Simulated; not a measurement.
# Acceptor Mg_In in InF3 (R-3c), localised or shallow

Question: how deep is the level of Mg_In in InF3 (R-3c), and is its hole localised? The trial starts the hole on a neighbouring F atom. Model: a cell of 144 host atoms with 1 In taken out and 1 Mg put in.

Main program and level: unnamed code; plane-wave PAW DFT, PBE0; relaxation of all atoms of a supercell.

Most raw output is cut from this account.

In doubt: the hybrid run may have settled on a false gap or state (step 2), so the values of those runs are not to be relied on.

## 1. Set-up

The cell holds 144 atoms: 35 In, 108 F and 1 Mg. Its edges and angles: a = 16.181 Å, b = 16.181 Å, c = 11.500 Å, α = 62.0°, β = 62.0°, γ = 60.0°. It derives from InF3 (space group R-3c). Nearest the centre at fractional (0.583, 0.465, 0.375): F72 at 0.12 Å, In66 at 2.32 Å, Mg121 at 2.32 Å, F71 at 2.91 Å, F78 at 2.91 Å, F115 at 2.92 Å, F68 at 2.92 Å, F70 at 3.02 Å.

The host's dielectric constants go in as inputs: (2.34, 2.34, 2.39) for the electrons alone, (6.02, 6.02, 6.89) with the ions, computed on the host (DFPT, PBEsol).

The cell's shortest repeat is 11.5 Å.

The centre named in tables marks the trial (one F atom next to the defect), and distances without another origin count from it. The distances above are those of the displaced start.

## 2. Relaxation with the hole, PBE0

A share of exact exchange removes much of the self-interaction that would spread the carrier over the cell. The share of exact exchange was chosen, not fitted; 1/ε∞ of the host is 0.42. To give the hole a place, the spin starts on one F atom next to the defect, with the atom or atoms nearest to it pushed away. The total moment is locked to that of one carrier.

The input, q0_M1_trap.hrelax/input.yaml:

```yaml
crystal:
  lattice:
    - [-8.09030904, 14.01282631, 0.0]
    - [-16.18061808, 0.0, 0.0]
    - [-5.39353936, 3.1139614, 9.66800455]
  atoms:
    - { symbol: In, position: [0.0, 0.0, 0.0] }
    - { symbol: In, position: [0.166667, 0.166667, 0.25] }
[... 21 atom lines left out ...]
    - { symbol: F, position: [0.25, 0.45778, 0.375] }
[... 5 atom lines left out ...]
    - { symbol: F, position: [0.291114, 0.416667, 0.625] }
    - { symbol: F, position: [0.208886, 0.624447, 0.625] }
[... 8 atom lines left out ...]
    - { symbol: F, position: [0.25, 0.791114, 0.375] }
[... 5 atom lines left out ...]
    - { symbol: F, position: [0.291114, 0.75, 0.625] }
[... 8 atom lines left out ...]
    - { symbol: F, position: [0.54222, 0.291114, 0.125] }
[... 2 atom lines left out ...]
    - { symbol: In, position: [0.5, 0.166667, 0.75] }
[... 2 atom lines left out ...]
    - { symbol: F, position: [0.416667, 0.208886, 0.625] }
    - { symbol: F, position: [0.624447, 0.083333, 0.625] }
    - { symbol: F, position: [0.54222, 0.291114, 0.625] }
[... 2 atom lines left out ...]
    - { symbol: In, position: [0.492436, 0.503339, 0.237795] }
    - { symbol: F, position: [0.45778, 0.375553, 0.375] }
    - { symbol: F, position: [0.375553, 0.583333, 0.375] }
    - { symbol: F, position: [0.416667, 0.54222, 0.125] }
    - { symbol: F, position: [0.624447, 0.416667, 0.125] }
    - { symbol: F, position: [0.54222, 0.624447, 0.125] }
    - { symbol: F, position: [0.583333, 0.45778, 0.375], spin: 1.0 }
    - { symbol: In, position: [0.333333, 0.333333, 0.5] }
    - { symbol: In, position: [0.5, 0.5, 0.75] }
    - { symbol: F, position: [0.45778, 0.375553, 0.875] }
[... 1 atom line left out ...]
    - { symbol: F, position: [0.416667, 0.54222, 0.625] }
    - { symbol: F, position: [0.624447, 0.416667, 0.625] }
    - { symbol: F, position: [0.54222, 0.624447, 0.625] }
[... 2 atom lines left out ...]
    - { symbol: In, position: [0.5, 0.833333, 0.25] }
    - { symbol: F, position: [0.45778, 0.708886, 0.375] }
[... 2 atom lines left out ...]
    - { symbol: F, position: [0.624447, 0.75, 0.125] }
[... 1 atom line left out ...]
    - { symbol: F, position: [0.583333, 0.791114, 0.375] }
    - { symbol: In, position: [0.333333, 0.666667, 0.5] }
[... 8 atom lines left out ...]
    - { symbol: In, position: [0.833333, 0.166667, 0.25] }
[... 1 atom line left out ...]
    - { symbol: F, position: [0.708886, 0.25, 0.375] }
    - { symbol: F, position: [0.75, 0.208886, 0.125] }
[... 1 atom line left out ...]
    - { symbol: F, position: [0.875553, 0.291114, 0.125] }
[... 5 atom lines left out ...]
    - { symbol: F, position: [0.75, 0.208886, 0.625] }
[... 3 atom lines left out ...]
    - { symbol: In, position: [0.666667, 0.333333, 0.0] }
    - { symbol: In, position: [0.833333, 0.5, 0.25] }
    - { symbol: F, position: [0.791114, 0.375553, 0.375] }
    - { symbol: F, position: [0.708886, 0.583333, 0.375] }
    - { symbol: F, position: [0.75, 0.54222, 0.125] }
    - { symbol: F, position: [0.95778, 0.416667, 0.125] }
    - { symbol: F, position: [0.875553, 0.624447, 0.125] }
    - { symbol: F, position: [0.916667, 0.45778, 0.375] }
    - { symbol: Mg, position: [0.674231, 0.320971, 0.512205] }
[... 2 atom lines left out ...]
    - { symbol: F, position: [0.708886, 0.583333, 0.875] }
[... 4 atom lines left out ...]
    - { symbol: In, position: [0.666667, 0.666667, 0.0] }
[... 7 atom lines left out ...]
    - { symbol: In, position: [0.666667, 0.666667, 0.5] }
[... 6 atom lines left out ...]
    - { symbol: F, position: [0.916667, 0.791114, 0.875] }
  host:
    repeats: [3, 3, 2]
    atoms:
      - { symbol: In, position: [0.0, 0.0, 0.0] }
      - { symbol: In, position: [0.5, 0.5, 0.5] }
      # ... 6 more atoms of the perfect host
basis:
  ecutwfc: 420
  xc_grid: 2
hamiltonian:
  xc: pbe0
kpoints:
  mp_grid: { grid: [1, 1, 1] }
magnetization:
  spin_polarized: true
  initial_magnetization: 1
  spin_locking: { lock_magnetization: hard }
scf:
  occupations: { method: fixed }
  max_iter: 100
output:
  forces: true
  charged_corrections:
    epsilon: [2.34, 2.34, 2.39]
    static_epsilon: [6.02, 6.02, 6.89]
    defect_position: [0.583333, 0.465236, 0.375]
relax:
  f_tol: 0.03
  max_steps: 45
  random_displacement: { amplitude: 0.04, seed: 6743 }
checkpoint:
  write: "../q0_M1_trap.hrelax.run"
  compress: false
  write_wavefunctions: true
  write_every: 100000
```

The run is started by

```console
$ dft run input.yaml --threads 32 --pin off --max-ram 131891MiB --backend cuda --events-out ev --progress --plain --runs-dir out
```

Run time: 4.8 min. Hardware: 1 × NVIDIA GB200 with 32 threads of Arm Neoverse V2, shared host; peak memory 4.6 GiB; 15 min of CPU time.

Relaxation path:

```tsv
step	energy less that of the first step (eV)	largest force component (eV/Å)
1	0.0000	4.0170
2	-1.8399	1.0670
3	-2.2441	0.3026
4	-2.3472	0.3006
5	-2.4943	0.2432
6	-2.4535	1.5280
7	-2.5833	0.1651
8	-2.6323	0.1628
9	-2.6461	0.2233
10	-2.6595	0.0519
11	-2.6595	0.0502
12	-2.6609	0.0277
```

Relaxation step 6 was tried and not accepted.

The atoms that moved most (Å, from the sites as typed, ahead of the random displacement, the mean shift of all atoms taken out):

```tsv
atom	dx	dy	dz	length
F115	0.055	-0.681	-0.178	0.706
F72	-0.046	0.295	-0.015	0.299
F120	0.214	-0.154	0.063	0.271
F68	-0.023	0.246	0.041	0.251
In66	-0.052	0.217	0.075	0.235
Mg121	0.114	-0.128	0.114	0.206
F78	0.181	-0.007	0.006	0.181
F118	0.079	-0.113	0.101	0.171
```

The moves above count from the input, in which the atoms at the trial site were already displaced.

Neighbours of Mg121 at the end:

```tsv
atom	distance (Å)
F63	1.906
F109	1.907
F78	1.966
F100	1.971
F115	2.090
F72	2.135
In58	3.676
F62	3.721
```

Among the atoms that came to bonding distance: F115–F72 1.96 Å (from 2.93).

Largest moments: 0.48 μB on F72, 0.47 μB on F115 and 0.01 μB on F68. The sizes of the moments in the atoms' spheres add to about 1.0 μB, shared by 2.1 atoms in effect, 99 % of it within 3.2 Å of the largest: the carrier is localised at or next to the trial site.

## 3. The states that it is compared with

Its energy has a meaning only beside the cell without the carrier and a start that doesn't choose a site, under the same functional.

Times on 1 × NVIDIA GB200 with 32 threads of Arm Neoverse V2, shared host:

```tsv
charge	start	kind	largest moment on one atom (μB)	time
−1	small random displacements	relaxation	-	48 s
0	small random displacements	relaxation, state in doubt	0.48	5.2 min
```

Distances from F72, which holds the largest moment, without and with the hole:

```tsv
atom	without (Å)	with (Å)	change (Å)
F115	2.81	1.96	-0.85
Mg121	2.00	2.14	0.14
In66	2.01	2.29	0.28
F78	2.83	2.77	-0.06
```

The hole binds F72 and F115 into a pair, 2.81 Å apart without it and 1.96 Å with it.

## 4. States in the gap, PBE0

A single point on the relaxed atoms asks for the levels and how far each is spread.

The input, q0_M1_trap.hyb/input.yaml:

```yaml
crystal:
  checkpoint: "../q0_M1_trap.hrelax.run"
  host: checkpoint
basis:
  ecutwfc: 420
  xc_grid: 2
hamiltonian:
  xc: pbe0
kpoints:
  mp_grid: { grid: [1, 1, 1] }
magnetization:
  spin_polarized: true
  initial_magnetization: 1
  spin_locking: { lock_magnetization: hard }
scf:
  occupations: { method: fermi_dirac, width: 0.01 }
  max_iter: 100
output:
  forces: true
  charged_corrections:
    epsilon: [2.34, 2.34, 2.39]
    static_epsilon: [6.02, 6.02, 6.89]
    defect_position: [0.583333, 0.465236, 0.375]
  eigenvalues: true
  eigenstates: { localisation: true }
  efg: {}
checkpoint:
  read: "../q0_M1_trap.hrelax.run"
  write: "../q0_M1_trap.hyb.run"
  compress: false
  write_wavefunctions: true
  write_every: 100000
```

Run time: 35 s. Hardware: 1 × NVIDIA GB200 with 32 threads; peak memory 4.5 GiB.

From eigenstates.tsv, first k-point; energies on the run's zero. The participation number counts the atoms that a state is spread over, of 144; bands count from 0.

```tsv
spin	band	energy (eV)	occupation	participation	largest share on	share
down	604	-1.028	1.00	35.6	F62	0.05
down	605	-1.014	1.00	29.7	F100	0.10
down	606	-0.958	1.00	5.2	F100	0.33
down	607	-0.947	1.00	4.2	F78	0.40
down	608	-0.836	1.00	5.3	F100	0.26
down	609	-0.808	1.00	4.4	F100	0.34
down	610	2.833	0.00	2.3	F72	0.47
down	611	6.217	0.00	124.1	In114	0.01
down	612	7.572	0.00	65.0	In114	0.05
down	613	7.592	0.00	66.9	In129	0.04
down	614	7.610	0.00	63.6	In66	0.06
up	605	-1.029	1.00	35.1	F64	0.05
up	606	-1.019	1.00	29.0	F100	0.12
up	607	-0.964	1.00	5.4	F100	0.32
up	608	-0.953	1.00	4.5	F78	0.38
up	609	-0.843	1.00	5.3	F63	0.27
up	610	-0.816	1.00	4.5	F100	0.33
up	611	6.213	0.00	123.8	In66	0.01
up	612	7.559	0.00	64.1	In114	0.06
up	613	7.582	0.00	63.3	In66	0.06
up	614	7.595	0.00	67.8	In73	0.04
up	615	7.709	0.00	64.6	In34	0.05
```

Under PBE0 at the zone centre alone, the highest filled state is spin down, spread over 4 of 144 atoms, and the lowest empty one, 3.64 eV above it, is spin down, spread over 2 of 144 atoms.

The largest moments in the atoms' spheres: F72 0.48, F115 0.47, F68 0.01, F67 0.00, F118 0.00, F120 0.00 μB.

Isotropic hyperfine couplings from the contact spin densities (Fermi contact term with core polarisation, no dipolar part), the largest:

```tsv
atom	isotope	distance from the centre (Å)	contact spin density (e/Å³)	A (MHz)
F72	19F	0.30	0.989	616.3
F115	19F	2.24	0.932	580.9
In66	115In	2.10	-0.359	-52.4
In114	115In	3.80	-0.251	-36.6
F117	19F	3.24	-0.0132	-8.2
F68	19F	2.68	0.0112	7.0
F100	19F	3.04	-0.00947	-5.9
F116	19F	3.44	-0.00824	-5.1
F78	19F	2.87	-0.00742	-4.6
F70	19F	3.02	-0.00458	-2.9
```

The start from small random displacements ends with the hole localised, shared by F109 and F63, at the same uncorrected energy within 0.02 eV.

## 5. Placing the level against the band edges

A charged cell interacts with its images and has another zero of potential than the host, so place-levels corrects and aligns it with a run of the defect-free crystal.

The input, levels.hyb.yaml:

```yaml
host:
  run: host.hyb.run
states: [q0_M1_trap.hyb.run, qm1.hyb.run, q0_M1.hyb.run]
geometry_from:
  q0_M1_trap.hyb.run: q0_M1_trap.hrelax.run
  qm1.hyb.run: qm1.hrelax.run
  q0_M1.hyb.run: q0_M1.hrelax_smeared.run
  host.hyb.run: host.hrelax.run
chemical_potentials:
  In:
    energy: -5600.967706
    dataset: "<sha256 of the dataset>"
  Mg:
    energy: -1924.226733
    dataset: "<sha256 of the dataset>"
```

The run is started by

```console
$ dft place-levels levels.hyb.yaml -- --threads 32 --pin off --max-ram 131891MiB
```

Run time: 0.26 s. Hardware: 32 threads.

The (0/−1) level lies 1.92 eV above the valence top, in a gap of 7.22 eV.

## 6. Koopmans check

With the atoms held, the hole is filled again. If the energy is linear in the filling of the trapped state, its one-particle level equals the difference of the two total energies; the miss tells whether the cure for self-interaction is too weak or too strong.

The input, vertical.hyb.yaml:

```yaml
host:
  run: host.hyb.run
states: [q0_M1_trap.hyb.run, qm1.hyb.run, q0_M1.hyb.run]
geometry_from:
  q0_M1_trap.hyb.run: q0_M1_trap.hrelax.run
  qm1.hyb.run: qm1.hrelax.run
  q0_M1.hyb.run: q0_M1.hrelax_smeared.run
  host.hyb.run: host.hrelax.run
  q0_M1_trap.hyb.at_qm1.run: q0_M1_trap.hrelax.run
  q0_M1.hyb.at_qm1.run: q0_M1.hrelax_smeared.run
chemical_potentials:
  In:
    energy: -5600.967706
    dataset: "<sha256 of the dataset>"
  Mg:
    energy: -1924.226733
    dataset: "<sha256 of the dataset>"
epsilon: [2.34, 2.34, 2.39]
static_epsilon: [6.02, 6.02, 6.89]
vertical:
  - { from: q0_M1_trap.hyb.run, to: q0_M1_trap.hyb.at_qm1.run, alignment: { sites: { defect_position: [0.583333, 0.465236, 0.375] } } }
  - { from: q0_M1.hyb.run, to: q0_M1.hyb.at_qm1.run, alignment: { sites: { defect_position: [0.583333, 0.465236, 0.375] } } }
```

The run is started by

```console
$ dft place-levels vertical.hyb.yaml -- --threads 32 --pin off --max-ram 131891MiB
```

Wall time 0.53 s (32 threads).

For the trial state:

```tsv
vertical level from total energies (eV)	its correction (eV)	one-particle level at charge 0 (eV)	at charge −1 (eV)
4.92	0.74	3.86	5.84
```

All above the valence top and corrected for the images. The level at charge 0 misses the vertical level by 1.06 eV. The state from the random start, at the same energy, misses by 1.16 eV.

## 7. Relaxing again with PBEsol

The relaxed structure is now handed to a plain semilocal functional and relaxed again, to see what is left without exact exchange or U. The start is the structure of PBE0.

q0_M1_trap.semirelax/input.yaml, as its differences from q0_M1_trap.hyb/input.yaml of step 4:

```diff
@@ -7,3 +7,3 @@
 hamiltonian:
-  xc: pbe0
+  xc: pbesol
 kpoints:
@@ -23,8 +23,9 @@
     defect_position: [0.583333, 0.465236, 0.375]
-  eigenvalues: true
-  eigenstates: { localisation: true }
-  efg: {}
+relax:
+  f_tol: 0.02
+  max_steps: 60
+  escape_saddle: false
 checkpoint:
   read: "../q0_M1_trap.hrelax.run"
-  write: "../q0_M1_trap.hyb.run"
+  write: "../q0_M1_trap.semirelax.run"
   compress: false
```

The run is started by

```console
$ dft run input.yaml --threads 32 --pin off --max-ram 131891MiB --backend cuda --events-out ev --progress --plain --runs-dir out
```

It took 20 s on 1 × NVIDIA GB200 with 32 threads; peak memory 3.7 GiB; 82 s of CPU time.

The relaxation took 10 steps and gained 0.32 eV, a gain that holds the host's own adjustment to the other functional too.

From the single point at the end of this step. Largest moments: 0.14 μB on F72, 0.14 μB on F100 and 0.14 μB on F115. The sizes of the moments in the atoms' spheres add to about 0.9 μB, shared by 8.1 atoms in effect, 73 % of it within 3.2 Å of the largest: the carrier is localised on one shell of atoms, which holds 86 %. The state that began from random displacements ends this step with the hole localised, on one shell of atoms, most on F109, at the same uncorrected energy within 0.02 eV.

The level goes from 1.92 eV (PBE0) to 0.61 eV, and the gap from 7.22 to 4.17 eV.

## 8. Atoms held, PBE0 (α = 0.1)

With the atoms held, the share of exact exchange is changed, to see how the carrier and its level follow it.

q0_M1_trap.hyb2/input.yaml, as its differences from q0_M1_trap.semirelax/input.yaml of step 7:

```diff
@@ -7,3 +7,3 @@
 hamiltonian:
-  xc: pbesol
+  xc: { preset: pbe0, exx: 0.1 }
 kpoints:
@@ -23,9 +23,8 @@
     defect_position: [0.583333, 0.465236, 0.375]
-relax:
-  f_tol: 0.02
-  max_steps: 60
-  escape_saddle: false
+  eigenvalues: true
+  eigenstates: { localisation: true }
+  efg: {}
 checkpoint:
   read: "../q0_M1_trap.hrelax.run"
-  write: "../q0_M1_trap.semirelax.run"
+  write: "../q0_M1_trap.hyb2.run"
   compress: false
```

The job ended after 33 s (1 × NVIDIA GB200 with 32 threads; peak memory 4.4 GiB; 4.4 min of CPU time).

Largest moments: 0.47 μB on F72, 0.45 μB on F115 and 0.01 μB on F68. The sizes of the moments in the atoms' spheres add to about 1.0 μB, shared by 2.2 atoms in effect, 99 % of it within 3.2 Å of the largest: the carrier is localised at or next to the trial site. The state that began from random displacements ends this step with the hole localised, shared by F109 and F63, at the same uncorrected energy within 0.02 eV.

The level goes from 1.92 eV (PBE0) to 1.00 eV, and the gap from 7.22 to 5.50 eV.

## 9. All levels of theory side by side

```tsv
level of theory	atoms	gap (eV)	atoms that share the moment	localised	level (0/−1) above the valence top (eV)	Koopmans miss (eV)	time for the trial state
PBE0 †	relaxed	7.22	2.1	yes	1.92	-1.06	5.4 min
PBEsol	relaxed	4.17	8.1	on a shell	0.61	-	27 s
PBE0 (α = 0.1) †	held	5.50	2.2	yes	1.00	-1.90	33 s
```

† Here the hybrid relaxation or its single point carries a warning about the state that it reached (a narrow gap in its semilocal warm-up or between frontier levels), so a lower state with the carrier may exist.

## 10. Summary of results

```yaml
carrier_localised_pbesol: on a shell of atoms
state_found_lowest_state_in_doubt_pbe0: localised
```

What this shows: With PBE0 the hole is bound, shared by F72 and F115, and (0/−1) lies 1.92 eV above the valence top, a deep level. The hybrid relaxation or its single point carries a warning about the state that it reached (a narrow gap in its semilocal warm-up or between frontier levels), so a lower state with the carrier may exist; the numbers describe the state found. The hole binds F72 and F115 into a pair, 2.81 Å apart without it and 1.96 Å with it (PBE0). It stays bound at every relaxed level of theory in the table, but with PBEsol it spreads over a whole shell of atoms and the trapped, distorted form is gone. None of the 2 settings checked meets the Koopmans condition; the smallest miss is 1.06 eV (PBE0), in the direction of too weak a cure for self-interaction, so trapping is likely understated there. The start from small random displacements ends with the hole localised, shared by F109 and F63, at the same uncorrected energy within 0.02 eV. A relaxation step took 24 s with PBE0 and 2 s with PBEsol. One trial site was relaxed beside one random start, so another site or form can lie lower. What this leaves open: sampling at the zone centre alone can move energies of charged and open-shell states by tenths of an eV or more in cells of this size; spin–orbit coupling, which can matter with heavy atoms, is left out.

[Logs are printed without paths, hosts, clocks, repeated set-up lines and the standing remarks that a program may print on its own settings, such as how far it seeks lower states.]

[Hosts, paths, dates, database ids (printed as entryN), source tags and the programs' standing remarks are cut or masked in the printed files.]

[For some hosts the program warned that the k-mesh of the response run may be too coarse for force constants and the static dielectric constant; such warnings are not shown here.]
